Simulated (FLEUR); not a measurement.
# TbSe: parallel and opposed starts, part 3 of 3

Does TbSe prefer parallel or opposed moments?

FLEUR MaX-R8.1; PBE with U = 6 eV on Tb f; all-electron FLAPW, Dirac cores, scalar-relativistic bands.

So far, largest spin moment in the muffin-tin sphere (μB): step 2 (start 1: ferro +) 6.03; step 3 (run 2 (antiferro q=(0,1/2,1/2) +-)) 6.07; step 4 (run 3 (antiferro q=(0,0,1/2) +-)) 6.14.

## 6. Spin–orbit coupling, moments along [001]

Level of this step: PBE with U = 6 eV on Tb f; all-electron FLAPW, Dirac cores, scalar-relativistic bands with spin-orbit coupling (FLEUR).

Spin–orbit coupling ties the spins to the lattice and lets orbital moments form.

A new self-consistent run of the start antiferro q=(0,0,1/2) +-, with the moments along z. Here n_mmp_mat seeds f states of whole m by Hund's three rules.

The input, inp.xml:

```
<?xml version="1.0" encoding="UTF-8" standalone="no"?>
<fleurInput fleurInputVersion="0.39">
   <comment>
      TbSe
   </comment>
   <calculationSetup>
      <cutoffs Kmax="3.6" Gmax="10.8" GmaxXC="10.8" numbands="150"/>
      <scfLoop itmax="130" minDistance="0.0001" maxIterBroyd="15" imix="Anderson" alpha="0.05" precondParam="0.0" spinf="2.0" sdNocoIR="T"/>
      <coreElectrons ctail="T" frcor="F" kcrel="0" coretail_lmax="0"/>
      <xcFunctional name="pbe" relativisticCorrections="F"/>
      <magnetism jspins="2"/>
      <soc l_soc="T" theta="0.0" phi="0.0" spav="F"/>
      <expertModes spex="0" secvar="F"/>
      <geometryOptimization l_f="F" forcealpha="1.0" forcemix="BFGS" epsdisp="0.00001" epsforce="0.00001"/>
      <ldaU l_linMix="F" mixParam="0.05" spinf="1.0"/>
   </calculationSetup>
   <cell>
      <bzIntegration valenceElectrons="70.0" mode="hist" fermiSmearingEnergy="0.00183747">
         <kPointListSelection listName="default-1"/>
         <xi:include xmlns:xi="http://www.w3.org/2001/XInclude" href="kpts.xml"> </xi:include>
      </bzIntegration>
      <xi:include xmlns:xi="http://www.w3.org/2001/XInclude" href="sym.xml"> </xi:include>
      <bulkLattice scale="1.0">
         <bravaisMatrix>
            <row-1>    0.0000000000000000     5.4244588406642995     5.4244588406642995</row-1>
            <row-2>    5.4244588406642995     0.0000000000000000     5.4244588406642995</row-2>
            <row-3>   10.8489176813285990    10.8489176813285990     0.0000000000000000</row-3>
         </bravaisMatrix>
      </bulkLattice>
   </cell>
   <atomSpecies>
      <species name="Terbium (T6.001" element="Tb" atomicNumber="65">
         <mtSphere radius="2.64" gridPoints="873" logIncrement="0.015"/>
         <atomicCutoffs lmax="10" lnonsphr="8"/>
         <electronConfig flipSpins="F">
            <coreConfig>(1s1/2) (2s1/2) (2p1/2) (2p3/2) (3s1/2) (3p1/2) (3p3/2) (4s1/2) (3d3/2) (3d5/2) (4p1/2) (4p3/2) (4d3/2) (4d5/2)</coreConfig>
            <valenceConfig>(5s1/2) (5p1/2) (5p3/2) (6s1/2) (4f5/2) (4f7/2)</valenceConfig>
            <stateOccupation state="(4f5/2)" spinUp="3.0" spinDown="0.8571428571429"/>
            <stateOccupation state="(4f7/2)" spinUp="4.0" spinDown="1.1428571428571"/>
         </electronConfig>
         <energyParameters s="6" p="6" d="5" f="4"/>
         <ldaU l="3" U="6.0" J="0.0" l_amf="F"/>
         <lo type="SCLO" l="0" n="5" eDeriv="0"/>
         <lo type="SCLO" l="1" n="5" eDeriv="0"/>
      </species>
      <species name="Terbium (T-6.001" element="Tb" atomicNumber="65">
         <mtSphere radius="2.64" gridPoints="873" logIncrement="0.015"/>
         <atomicCutoffs lmax="10" lnonsphr="8"/>
         <electronConfig flipSpins="F">
            <coreConfig>(1s1/2) (2s1/2) (2p1/2) (2p3/2) (3s1/2) (3p1/2) (3p3/2) (4s1/2) (3d3/2) (3d5/2) (4p1/2) (4p3/2) (4d3/2) (4d5/2)</coreConfig>
            <valenceConfig>(5s1/2) (5p1/2) (5p3/2) (6s1/2) (4f5/2) (4f7/2)</valenceConfig>
            <stateOccupation state="(4f5/2)" spinUp="0.8571428571429" spinDown="3.0"/>
            <stateOccupation state="(4f7/2)" spinUp="1.1428571428571" spinDown="4.0"/>
         </electronConfig>
         <energyParameters s="6" p="6" d="5" f="4"/>
         <ldaU l="3" U="6.0" J="0.0" l_amf="F"/>
         <lo type="SCLO" l="0" n="5" eDeriv="0"/>
         <lo type="SCLO" l="1" n="5" eDeriv="0"/>
      </species>
      <species name="Selenium (Se)" element="Se" atomicNumber="34">
         <mtSphere radius="2.64" gridPoints="873" logIncrement="0.014"/>
         <atomicCutoffs lmax="10" lnonsphr="8"/>
         <electronConfig flipSpins="F">
            <coreConfig>(1s1/2) (2s1/2) (2p1/2) (2p3/2) (3s1/2) (3p1/2) (3p3/2)</coreConfig>
            <valenceConfig>(4s1/2) (3d3/2) (3d5/2) (4p1/2) (4p3/2)</valenceConfig>
            <stateOccupation state="(4p1/2)" spinUp="0.666667" spinDown="0.666667"/>
            <stateOccupation state="(4p3/2)" spinUp="1.333333" spinDown="1.333333"/>
         </electronConfig>
         <energyParameters s="4" p="4" d="3" f="4"/>
      </species>
   </atomSpecies>
   <atomGroups>
      <atomGroup species="Terbium (T6.001">
         <relPos label="                   1">.0000000000 .0000000000 .0000000000</relPos>
         <force calculate="T" relaxXYZ="TTT"/>
      </atomGroup>
      <atomGroup species="Terbium (T-6.001">
         <relPos label="                   2">.0000000000 .0000000000 1.000/2.000</relPos>
         <force calculate="T" relaxXYZ="TTT"/>
      </atomGroup>
      <atomGroup species="Selenium (Se)">
         <relPos label="                   3">1.000/2.000 1.000/2.000 1.000/4.000</relPos>
         <relPos label="                   4">1.000/2.000 1.000/2.000 -1.000/4.000</relPos>
         <force calculate="T" relaxXYZ="TTT"/>
      </atomGroup>
   </atomGroups>
   <output dos="F" band="F" slice="F">
      <bandDOS minEnergy="-.5*Htr" maxEnergy="0.5*Htr" sigma="0.015" storeEVData="T"/>
      <plotting iplot="0" polar="F">
         <plot TwoD="T" vec1="  1.0  0.0  0.0" vec2="  0.0  1.0  0.0" vec3="  0.0  0.0  1.0" zero="  0.0  0.0  0.0" file="plot"/>
      </plotting>
      <moessbauerParams electricFieldGradient="F" isomerShift="F" coreHyperfine="F" valenceHyperfine="F"/>
   </output>
</fleurInput>
```

The input, crystal.txt:

```
TbSe
&input film=F cartesian=F /
0.00000000000  2.87050000000  2.87050000000
2.87050000000  0.00000000000  2.87050000000
5.74100000000  5.74100000000  0.00000000000
1.8897261246
1.0 1.0 1.0

4
65 0.00000000000  0.00000000000  0.00000000000 : 6.001
65 0.00000000000  0.00000000000  0.50000000000 : -6.001
34 0.50000000000  0.50000000000  0.25000000000
34 0.50000000000  0.50000000000  0.75000000000

&soc 0.0000000 0.0000000 /
&kpt div1=6 div2=6 div3=3 gamma=T /
```

Started as:

```
> OMP_NUM_THREADS=1 inpgen -f crystal.txt > inpgen.log  # inp.xml is then edited as shown
> OMP_NUM_THREADS=1 mpirun -n 4 fleur_MPI > fleur.log
```

What it wrote:

```text
[banner, memory and clock lines left out]
Welcome to FLEUR        (www.flapw.de)
      MaX-Release 8.1          (www.max-centre.eu)

 ========== k-point set info ==========
 Selected k-point list: default-1
 k-point list type: mesh
 6 x 6 x 3
 Number of k points: 56

 [... set-up left out ...]
 Iteration:     1   Distance:      29.71173918 me/bohr^3
 Iteration:     2   Distance:      28.50717294 me/bohr^3
 Iteration:     3   Distance:      26.76924675 me/bohr^3
 Iteration:     4   Distance:      29.03272647 me/bohr^3
 Iteration:     5   Distance:      15.22626107 me/bohr^3
 Iteration:     6   Distance:       5.61788507 me/bohr^3
 Iteration:     7   Distance:       8.83502342 me/bohr^3
 Iteration:     8   Distance:       8.15655486 me/bohr^3
 Invalid elements in DFT+U matrix after mixing:
 Reset of history
[... lines left out ...]
[... 73 iterations left out ...]
[... lines left out ...]
 Iteration:    88   Distance:       0.92790519 me/bohr^3
 Iteration:    89   Distance:       1.06237683 me/bohr^3
 Iteration:    90   Distance:       0.98673993 me/bohr^3
 Iteration:    91   Distance:       1.00451597 me/bohr^3
 Iteration:    92   Distance:       0.76328545 me/bohr^3
 Iteration:    93   Distance:       1.35655929 me/bohr^3

--- out.xml (last complete iteration) ---
<iteration numberForCurrentRun="   93" overallNumber="   93">
         [... left out ...]
         <bandgap value="0.0072848181" units="eV"/>
         <sumValenceSingleParticleEnergies value="-35.4881743732" units="Htr"/>
         <FermiEnergy value="0.4038163164" units="Htr"/>
         [... left out ...]
         <magneticMomentsInMTSpheres units="muBohr">
            <globalMagMoment atomType="1" vec="0.00000   0.00000   6.08650"/>
            <globalMagMoment atomType="2" vec="0.00000   0.00000  -6.07608"/>
            <globalMagMoment atomType="3" vec="0.00000   0.00000   0.00001"/>
         </magneticMomentsInMTSpheres>
         <orbitalMomentsInMTSpheres units="muBohr">
            <globalMagMoment atomType="1" vec="-0.02333  -0.02333   2.94504"/>
            <globalMagMoment atomType="2" vec="0.03964   0.03964  -2.94029"/>
            <globalMagMoment atomType="3" vec="0.00002   0.00002  -0.00001"/>
         </orbitalMomentsInMTSpheres>
         [... left out ...]
         <totalEnergy value="   -28298.8545428477" units="Htr">
            <sumOfEigenvalues value="   -17215.9333535118">
               <coreElectrons value="-17180.4451791386"/>
               <valenceElectrons value="-35.4881743732"/>
            </sumOfEigenvalues>
         [... left out ...]
            <freeEnergy value="-28298.8553927477"/>
            <extrapolationTo0K value="-28298.8549677977"/>
         </totalEnergy>
         [... left out ...]
         <ldaUDensityMatrixConvergence>
            <distance spin="1" distance="0.060938"/>
            <distance spin="2" distance="0.064207"/>
         </ldaUDensityMatrixConvergence>
         <densityConvergence units="me/bohr^3">
            <chargeDensity spin="1" distance="0.9094165367"/>
            <chargeDensity spin="2" distance="0.9682164288"/>
            <overallChargeDensity distance="1.2995037072"/>
            <spinDensity distance="1.3565592857"/>
         </densityConvergence>
      </iteration>
```

It took 31 min on 4 MPI ranks of Arm Neoverse V1, shared host; peak memory 0.95 GiB.

The run was cut off at its time limit.

After 93 cycles the density distance stands at 1.4 me/bohr³, above the threshold of 0.0001.

## 7. Results

| Item | Value |
| --- | --- |
| lowest state found | antiferromagnetic (typed antiferro q=(0,0,1/2) +-) |
| largest site spin moment | 6.14 μB |
| next finished state | antiferromagnetic, 19.6 meV a seeded atom higher |

What this shows: The lowest state found is antiferromagnetic, reached from the start antiferro q=(0,0,1/2) +-, with moments up to 6.14 μB. The next finished state costs 20 meV a seeded atom. The self-consistent run with spin–orbit coupling gave no result. This is the lowest of 3 finished starts, no proof of the ground state. Open f shells have many stationary orbital fillings, so the state need not be the lowest, and spin-only moments miss the orbital part.

[Logs and program files are shortened in this print: banners, set-up blocks, solver, clock and traceback lines can be left out without a mark of their own.]

[Logs are printed without paths, hosts, clocks, repeated set-up lines and the standing remarks that a program may print on its own settings, such as how far it seeks lower states.]

[Hosts, paths, dates, database ids (printed as entryN), source tags and the programs' standing remarks are cut or masked in the printed files.]

[Where a cell is said to come from a database of computed structures, the database is the Materials Project.]
